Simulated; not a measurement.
# Phonons of SnS2 (Berndtite-2T, P-3m1) against volume, part 2 of 3

Wanted: Grüneisen parameters and pressure coefficients of the modes of SnS2 (Berndtite-2T, P-3m1).

DFT PBEsol+D3(BJ), scalar-relativistic, plane waves, PAW; PAW set soft_1.

So far: The starting structure; Relaxation.

The database entry behind the starting cell differs from later determinations by our own check (c about 0.5 % short), so it need not match the best structure at ambient conditions.

In doubt: the program warns that the response may not be converged on this k-mesh (step 4), which bears on the force constants and all frequencies.

## Step 3: Tight relaxation

A first tight relaxation and response on 9×9×6 k points, not shown, drew a warning on the mesh, so the tight relaxation is repeated on 12×12×8 points.

The input, input.yaml:

```yaml
crystal:
  lattice:
    - [3.6260966215, 0.0, 0.0]
    - [-1.8130483107, 3.1402917908, 0.0]
    - [0.0, 0.0, 5.5734019166]
  atoms:
    - { symbol: S, position: [0.3333333333, 0.6666666667, 0.2644108617] }
    - { symbol: S, position: [0.6666666667, 0.3333333333, 0.7355891383] }
    - { symbol: Sn, position: [0.0, 0.0, 0.0] }
kpoints:
  mp_grid: { grid: [12, 12, 8] }
hamiltonian:
  xc: pbesol
  dispersion: d3bj
  pseudopotentials: { kind: paw, paw: { folder: soft_1 }, xc_functional: pbe }
scf:
  occupations: { method: fixed }
output:
  forces: true
  stress: true
  eigenvalues: true
  write_density: true
  write_potential: true
  elf: true
  volumetric_format: npy
relax:
  adjacent_minimum: "off"
  f_tol: 0.001
  max_steps: 60
  cell: { stress_tol: 0.01 }
```

On the command line:

```
$ dft run input.yaml --threads 4 --pin off --max-ram 10240MiB --backend cpu --events-out ev --progress --plain --runs-dir out
```

Numbers of over 12 decimals in the logs are rounded to 6 here.

The program printed:

```text
[...]
Crystal: 3 atoms, lattice volume = 63.464 Å³
Basis set: ecut = 420 eV, 1231 PW (Γ), exchange–correlation on 50×50×80 points (8 copies of the dense FFT grid, shifted against one another)
Bands: 17, of which v1, the nominal top of the filled ones, is band 13 counted from 1 (12 counted from 0)
Symmetry: 12 space group operations
[...]
k-points: 131 of 1152
[...]
--- Relaxed structure (1 steps of the walk, 1 accepted, 1 SCFs on fresh bases) ---
[...]
cell:  # Å, volume = 63.4643 Å³
    - [3.626097, -2.8867500390123536e-11, 0.0]
    - [-1.813048, 3.140292, 0.0]
    - [0.0, 0.0, 5.5734019166]
  atoms:
    - { symbol: S, position: [0.333333, 0.666667, 0.264411] }
    - { symbol: S, position: [0.666667, 0.333333, 0.735589] }
    - { symbol: Sn, position: [0.0, 0.0, 0.0] }
[key lines of the parts left out:]
SCF converged after 6 iterations
Free energy (F): -7721.782057 eV
Fermi energy:    7.739638 eV
P = ⅓ Tr σ = -0.0007 GPa (-0.007 kbar)
```

Elapsed: 9.9 s, on 4 threads of AMD EPYC (Zen 3), shared host; peak memory 0.47 GiB.

Little changed from the start: no atom moved by 0.005 Å and no cell edge by 0.1 %.

This step gave:

| Item | Value |
| --- | --- |
| pressure | -6.93e-4 GPa |
| gap on the k-mesh | 0.9982 eV |

Valence density in the ac plane at fractional y = 0.000, with atoms of Sn within 0.2 Å of it. It is the smooth field of the valence electrons, not physical close to the nuclei.

Ten steps, logarithmic in the rise over the least value, from '_' (0 e/Å³) to '@' (12 e/Å³), each cell a mean:
```
@@@@##==::::......::--++##@@
%%##**--::::....::::::==**##
**++==--::::::::::::::--==++
::::::::::::::::::::::::::::
......::::::::--::::::......
........::::::--::::::......
______....::::::::::....____
________....::::......______
__________..........________
______________..____________
______________..____________
__________........__________
________......::......______
______....::::::::::....____
____....::::::::::::......__
........::::::--::::::......
::::::::::::::::::::::::::::
====--::::::::::::::::::--==
####++--::::::::::::::==**##
@@%%##==::::......::--++##@@
@@@@##++--::......::--**%%@@
```
Columns run along a (3.6 Å), rows up along c (5.6 Å). Atoms in or near the plane, at fractional coordinates: Sn at (0.00, 0.00).

Electrostatic potential energy in the ac plane at fractional y = 0.000, with atoms of Sn within 0.2 Å of it. With pseudopotentials it is smooth inside the atoms' cores, unlike the true potential.

Ten even steps from '0' (-21 eV) to '9' (13 eV), each cell a mean:
```
97105789874038
42026888876103
00257888887410
45678888888765
77888887888887
88998887889998
99999888899999
99999998999999
99999999999999
99999999999999
99999999999999
99999999999999
99999999999999
99999888899999
99999887889999
88888887888888
56788888888765
01367888887531
21036888886101
96115888874027
99304788873059
```
Columns run along a (3.6 Å; values clipped at the 3rd and 97th percentile), rows up along c (5.6 Å). Atoms in or near the plane, at fractional coordinates: Sn at (0.00, 0.00).

ELF in the ac plane at fractional y = 0.000, with atoms of Sn within 0.2 Å of it. It is the smooth field of the valence electrons, not physical close to the nuclei.

Ten even steps from '0' (0.00) to '9' (0.76), each cell a mean:
```
00133322233200
01233444443321
22334666664332
33346888876433
22357899986432
11247999986321
00136899986310
00025788864200
00012455432100
00000111110000
00000111100000
00001233321000
00024678764100
00136899985210
11247999986311
22357999987422
22346899886432
23335777765333
01233444443321
00133322333210
00023221223200
```
Columns run along a (3.6 Å), rows up along c (5.6 Å). Atoms in or near the plane, at fractional coordinates: Sn at (0.00, 0.00).

The largest force component left is 0.97 meV/Å and the pressure is -0.001 GPa, within the tolerances set. The cell now holds 21.15 Å³/atom.

## Step 4: Zone-centre response at rest

The modes at rest are the reference of the series, and the response to a field gives the dielectric tensor and the Born charges.

input.yaml, the sections that differ from step 3:

```yaml
output:
  eigenvalues: true
phonons:
  method: dfpt
  dielectric: true
  rigid_motions: translations
  raman: true
# crystal, kpoints, hamiltonian, scf: as in step 3
# relax: removed
```

The program printed:

```text
[...]
Crystal: 3 atoms, lattice volume = 63.464 Å³
Basis set: ecut = 420 eV, 1231 PW (Γ), exchange–correlation on 50×50×80 points (8 copies of the dense FFT grid, shifted against one another)
Bands: 17, of which v1, the nominal top of the filled ones, is band 13 counted from 1 (12 counted from 0)
Symmetry: 12 space group operations
k-points: 320 of 1152 (irreducible under 2 space group operations, time reversal used)
[...]
SCF iter   1: F=—  HF=-7722.005834 eV  |F-HF|=—  |Δ(HF+E_count)|=         —  Δρ=3.19e-2  dr2=8.03e-1  ethr=3.10e-3  ⟨swp⟩=5.0  Hψ=26785  notcnv=0  defer=605
[...]
SCF iter  10: F=-7721.782057 eV  HF=-7721.782057 eV  |F-HF|=1.18e-11  |Δ(HF+E_count)|=   1.72e-9  Δρ=2.32e-7  dr2=4.00e-11  ethr=1.00e-12  ⟨swp⟩=8.7  Hψ=42212  notcnv=0
SCF 1 converged in 10 iterations: F = -7721.782057 eV  dr2 = 4.00e-11
[...]
DFPT response loops at Γ: preconditioner auto → Resta (q_TF=auto, 2.351 Å⁻¹)  ε∞=7.8 (no band partly filled); β = 1.00, the filter's whole step (`scf.mixing.beta` (0.50) is not read by the response loops at its default; to damp them type it under 1.00, their step now; it binds the ground state too); Broyden in place of MSR1
── the response to a field inside a basis, on 12×12×8 k-points: an SCF that follows is theirs, and a resumed run solves both again ──
Bands: 14, of which v1, the nominal top of the filled ones, is band 13 counted from 1 (12 counted from 0)
k-points: 312
[...]
Eigensolver: Dense (312 Hₖ)
SCF iter   1: F=—  HF=-7721.773432 eV  |F-HF|=—  |Δ(HF+E_count)|=         —  Δρ=1.09e-4  dr2=1.21e-6  ethr=1.00e-1
[...]
SCF iter   5: F=-7721.773435 eV  HF=-7721.773435 eV  |F-HF|=3.27e-11  |Δ(HF+E_count)|=  6.95e-10  Δρ=3.16e-7  dr2=9.12e-11  ethr=4.59e-12
SCF 1 converged in 5 iterations: F = -7721.773435 eV  dr2 = 9.12e-11
[...]
WARN: field response: ε∞ stands inside a basis, on 12×12×8 points; the force constants stand on the 12×12×8 k-mesh, whose period is 13.16 times the interband length at k = (0.0000, 0.0000, 0.0000), direct gap 1.575 eV, under 14: take them and everything formed from them as unconverged, and compare with a denser kpoints.mp_grid
SCF converged after 10 iterations
Free energy (F): -7721.782057 eV
[...]
Internal energy: -7721.782057 eV  (E = F + TS)
E sigma→0 (E₀):  -7721.782057 eV
Fermi energy:    7.739637 eV
[...]
--- Band table (eV; the first three rows and the last of 320) ---
  k-point 0: bands = [... 9 lower, 6.7855, 6.9657, 6.9657, 7.7294, 9.3048, 10.9198, 12.8714, 12.8714]
  k-point 1: bands = [... 9 lower, 6.7400, 7.0253, 7.0253, 7.2754, 9.6482, 10.9449, 12.7996, 12.7996]
  k-point 2: bands = [... 9 lower, 6.6747, 6.6747, 7.1252, 7.1252, 10.1865, 11.0035, 12.6357, 12.6357]
  k-point 319: bands = [... 9 lower, 3.6177, 4.4026, 7.0165, 7.0457, 10.3312, 12.5798, 13.1441, 14.0794]
--- Phonons (Γ-DFPT): 4 representative perturbations + reference, on 320 of 1152 k-points (Σ response iterations 12) ---
  k mesh reduced under 2 symmetry operations, with k and −k counted as one. Each operation leaves every solved perturbation unchanged. A smaller set is not considered because the run solves the response to a homogeneous field
  ASR residual: 8.478e-5 → 0.000e0 eV/Å²; symmetrization residual: 4.126e-6 eV/Å²
  pairwise dispersion correction: d3bj (s6 = 1.0, s8 = 2.9491, a1 = 0.4466, a2_bohr = 6.1742), with the weights of each atom's references fixed at the reference crystal's, and the forces and stress that the weights' published response gives there kept as a pressure on the atom's counted neighbours (hamiltonian.dispersion)
  ASR residual per site (eV/Å²): 8.48e-5 8.48e-5 5.05e-5
  Γ frequencies (cm⁻¹): 0.00 0.00 0.00 210.16 210.16 220.23 220.23 313.39 338.50
  ε∞ (high-frequency dielectric tensor):
        9.624348     0.000000    -0.000000
        0.000000     9.624348     0.000000
       -0.000000     0.000000     8.630516
  ε⁰ (static dielectric tensor: ions relaxed, cell fixed):
       19.968543     0.000000    -0.000000
        0.000000    19.968543     0.000000
       -0.000000     0.000000     9.483357
  ε⁰ − ε∞ (ionic part):
       10.344195     0.000000    -0.000000
        0.000000    10.344195     0.000000
       -0.000000     0.000000     0.852841
  softest optical mode at Γ: 210.16 cm⁻¹; the repairs (sum rule, projections) moved no ω² at Γ by more than (1.02 cm⁻¹)²
  Born effective charges Z* (e; rows j = field, columns β = displacement):
    site 0:
        -2.47648   -0.00000    0.00000
        -0.00000   -2.47648   -0.00000
         0.00000   -0.00000   -1.14535
    site 1:
        -2.47648   -0.00000    0.00000
        -0.00000   -2.47648   -0.00000
         0.00000   -0.00000   -1.14535
    site 2:
         4.95296    0.00000   -0.00000
         0.00000    4.95296    0.00000
        -0.00000    0.00000    2.29070
  Z* charge neutrality: 5.180e-4 e pre-enforcement
  solved inside a basis spanned on kpoints, on 12×12×8 k-points transformed towards the longest dipole: ε∞ is read to err by 3.5e-2, Z* by 2.1e-2 e (field_mesh: kpoints solves on kpoints); Z* is corrected for what the basis lacks
  Raman tensors (in the event stream and the table raman_tensors.tsv): an entry may err by 4.7e0 Å², one of the second-order susceptibility by 4.6e-19 pm/V (basis, points and sum rule); their sum over the sites missed zero by 7.105e-15 Å² ahead of its enforcement
  optical modes at Γ without the LO–TO term, one row a degenerate level:
      ω (cm⁻¹)  modes    IR ((D/Å)²/amu)  static Raman (Å⁴/amu)  depolarisation
        210.16      2            27.1887                 0.0000               —
        220.23      2             0.0000                97.3932           0.750
        313.39      1             0.0000              6536.6297           0.028
        338.50      1             2.9078                 0.0000               —
  optical modes at Γ + LO–TO along q̂ = [1.0000, 0.0000, 0.0000]:
      ω (cm⁻¹)  modes    IR ((D/Å)²/amu)  static Raman (Å⁴/amu)  depolarisation
        210.16      1            13.5943                 0.0000               —
        220.23      2             0.0000                97.3932           0.750
        302.71      1            13.5943                 0.0000               —
        313.39      1             0.0000              6536.6297           0.028
        338.50      1             2.9078                 0.0000               —
  optical modes at Γ + LO–TO along q̂ = [0.0000, 1.0000, 0.0000]:
      ω (cm⁻¹)  modes    IR ((D/Å)²/amu)  static Raman (Å⁴/amu)  depolarisation
        210.16      1            13.5943                 0.0000               —
        220.23      2             0.0000                97.3932           0.750
        302.71      1            13.5943                 0.0000               —
        313.39      1             0.0000              6536.6297           0.028
        338.50      1             2.9078                 0.0000               —
  optical modes at Γ + LO–TO along q̂ = [0.0000, 0.0000, 1.0000]:
      ω (cm⁻¹)  modes    IR ((D/Å)²/amu)  static Raman (Å⁴/amu)  depolarisation
        210.16      2            27.1887                 0.0000               —
        220.23      2             0.0000                97.3932           0.750
        313.39      1             0.0000              6536.6297           0.028
        354.84      1             2.9078                 0.0000               —
```

The job ended after 15 min (4 threads; peak memory 3.2 GiB; 55 min of CPU time).

This step gave:

```yaml
sum_rule_residual_before_enforcement: 8.48e-5 eV/Å²
miss_of_the_charge_sum_rule: 5.18e-4 e
estimated_error_of_the_dielectric_tensor: 0.03530
estimated_error_of_the_born_charges: 0.02097 e
point_group: -3m
highest_optical_mode_at_the_zone_centre_no_lo_to_term: 338.5 cm⁻¹
lowest_optical_zone_centre_mode: 210.2 cm⁻¹
mean_high_frequency_dielectric_constant: 9.293
largest_born_charge_third_of_the_trace: 4.066 e
mean_static_dielectric_constant: 16.47
top_of_the_zone_centre_spectrum_with_the_field: 354.8 cm⁻¹
```

Without the LO-TO term. Patterns of degenerate modes are one choice out of their space. Modes at Γ, with each element's share of the kinetic energy:

```csv
mode,frequency (cm⁻¹),symmetry,S %,Sn %
1,0.0,acoustic,35,65
2,0.0,acoustic,35,65
3,0.0,acoustic,35,65
4,210.2,Eu,65,35
5,210.2,Eu,65,35
6,220.2,Eg,100,0
7,220.2,Eg,100,0
8,313.4,A1g,100,0
9,338.5,A2u,65,35
```

Displacements in mode 5 (210.2 cm⁻¹), the largest set to 1:
```
S1  -1.00  0.53  0.00
S2  -1.00  0.53  0.00
Sn3  0.54 -0.29  0.00
```

Displacements in mode 9 (338.5 cm⁻¹), the largest set to 1:
```
S1   0.00  0.00 -1.00
S2   0.00  0.00 -1.00
Sn3  0.00  0.00  0.54
```

Optical modes at the zone centre, without and with the macroscopic field of the longitudinal modes; each column is sorted by frequency, so a row need not hold one and the same mode. Modes with and without the field, by row:

```csv
rank among optical modes,no field (cm⁻¹),"q along (1, 0, 0) (cm⁻¹)","q along (0, 0, 1) (cm⁻¹)"
1,210.2,210.2,210.2
2,210.2,220.2,210.2
3,220.2,220.2,220.2
4,220.2,302.7,220.2
5,313.4,313.4,313.4
6,338.5,338.5,354.8
```

Born charge (rows field, columns displacement) (e), principal values of the symmetric part by kind of site:

```csv
atom,atoms with these values,low,middle,high,mean
S1,2,-2.48,-2.48,-1.15,-2.03
Sn3,1,2.29,4.95,4.95,4.07
```

In full for S1:

```
-2.48  0.00  0.00
 0.00 -2.48  0.00
 0.00  0.00 -1.15
```

High-frequency dielectric tensor:

```
9.62 0.00 0.00
0.00 9.62 0.00
0.00 0.00 8.63
```

Static dielectric tensor (ions relaxed, fixed cell):

```
19.97  0.00  0.00
 0.00 19.97  0.00
 0.00  0.00  9.48
```

Transverse modes. Infrared lines, with heights relative to the strongest:

```csv
position (cm⁻¹),label,relative intensity
210,Eu,100
220,Eg,0.0
313,A1g,0.0
338,A2u,11
```

Activity x (w_L - w)^4 (n + 1)/w, 532 nm, 300 K; the tensors are static ones, while 532 nm light lies above the computed direct gap, where resonance would change the heights; modes without the macroscopic field alone. Raman lines, with heights relative to the strongest:

```csv
position (cm⁻¹),label,relative intensity
210,Eu,0.0
220,Eg,2.6
313,A1g,100
338,A2u,0.0
```

Before it was imposed, the acoustic sum rule was missed by 8.5e-5 eV/Å² and the charge sum rule by 5.2e-4 e. Small misses are needed for a sound result but don't prove that mesh and cutoff are converged. The lowest optical mode is real, 210 cm⁻¹.

The log warns of the k mesh: “the force constants stand on the 12×12×8 k-mesh, whose period is 13.16 times the interband length at k = (0.0000, 0.0000, 0.0000), direct gap 1.575 eV, under 14: take them and everything formed from them as unconverged”. So the frequencies of this run count as unconverged too.

## Step 5: A member of the series: 1.06 times the volume at rest

The cell is set to 1.06 times the volume at rest, and shape and atoms relax at that volume.

input.yaml, the sections that differ from step 4:

```yaml
crystal:
  lattice:
    - [3.6640424137, 0.0, 0.0]
    - [-1.8320212069, 3.1731538108, 0.0]
    - [0.0, 0.0, 5.7860740535]
  atoms:
    - { symbol: S, position: [0.3333333333, 0.6666666667, 0.2563995536] }
    - { symbol: S, position: [0.6666666667, 0.3333333333, 0.7436004464] }
    - { symbol: Sn, position: [0.0, 0.0, 0.0] }
scf:
  occupations: { method: gaussian, width: 0.02 }
output:
  forces: true
  stress: true
  eigenvalues: true
relax:
  adjacent_minimum: "off"
  f_tol: 0.001
  max_steps: 60
  cell: { stress_tol: 0.01, fix: [volume] }
# kpoints, hamiltonian: as in step 4
# phonons: removed
```

The program printed:

```text
[...]
Crystal: 3 atoms, lattice volume = 67.272 Å³
Basis set: ecut = 420 eV, 1303 PW (Γ), exchange–correlation on 50×50×80 points (8 copies of the dense FFT grid, shifted against one another)
Bands: 17, of which v1, the nominal top of the filled ones, is band 13 counted from 1 (12 counted from 0)
Symmetry: 12 space group operations
[...]
k-points: 131 of 1152
[...]
--- Relaxed structure (5 steps of the walk, 5 accepted, 1 SCFs on fresh bases) ---
[...]
cell:  # Å, volume = 67.2722 Å³
    - [3.646283, 2.872770063668412e-11, 9.906470409578553e-19]
    - [-1.823142, 3.157774, -9.906470409578424e-19]
    - [1.5643806737782147e-18, -9.031956031044439e-19, 5.842574]
  atoms:
    - { symbol: S, position: [0.333333, 0.666667, 0.252319] }
    - { symbol: S, position: [0.666667, 0.333333, 0.747681] }
    - { symbol: Sn, position: [0, 0, 0] }
[key lines of the parts left out:]
SCF converged after 6 iterations
Free energy (F): -7721.760610 eV
Fermi energy:    7.300957 eV
P = ⅓ Tr σ = -1.5927 GPa (-15.927 kbar)
```

It took 23 s on 4 threads; peak memory 0.48 GiB; 79 s of CPU time.

The steps of the relaxation:

```csv
step,energy less that of the first step (eV),largest force component (eV/Å),pressure (GPa),volume (Å³)
1,0.0000,0.1746,-2.70,67.27
2,-0.0005,0.2003,-0.95,67.27
3,-0.0044,0.0011,-1.66,67.27
4,-0.0044,0.0013,-1.61,67.27
5,-0.0044,0.0000,-1.59,67.27
6*,-0.0044,0.0000,-1.59,67.27
```

Relaxation steps marked * repeat the geometry before them on a plane-wave basis chosen anew for their cell, so energy and pressure can jump there.

The run keeps the 12 symmetry operations that it works with, so distortions that break them were not tested.

```csv
"conventional cell, symmetrised",before,after,change
a (Å),3.664,3.646,-0.5 %
b (Å),3.664,3.646,-0.5 %
c (Å),5.786,5.843,+1.0 %
volume (Å³/atom),22.42,22.42,-0.0 %
```

The atoms that moved most (Å, as changes of fractional coordinates times the final cell):

```csv
atom,dx,dy,dz,length
S1,0.000,0.000,-0.024,0.024
S2,0.000,0.000,0.024,0.024
```

The relaxed structure:

```xyz
3
Lattice="3.6463 0.0000 0.0000 -1.8231 3.1578 0.0000 0.0000 0.0000 5.8426" Properties=species:S:1:pos:R:3 pbc="T T T"
S     0.0000    2.1052    1.4742
S     1.8231    1.0526    4.3684
Sn    0.0000    0.0000    0.0000
```

Numbers from this step:

| Item | Value |
| --- | --- |
| pressure | -1.593 GPa |
| gap on the k-mesh | 1.287 eV |
| volume per atom | 22.42 Å³ |

The largest force component left is 0.013 meV/Å, at a pressure of -1.59 GPa.

(Continued in part 3 of 3.)

[Logs are printed without paths, hosts, clocks, repeated set-up lines and the standing remarks that a program may print on its own settings, such as how far it seeks lower states.]

[Hosts, paths, dates, database ids (printed as entryN), source tags and the programs' standing remarks are cut or masked in the printed files.]
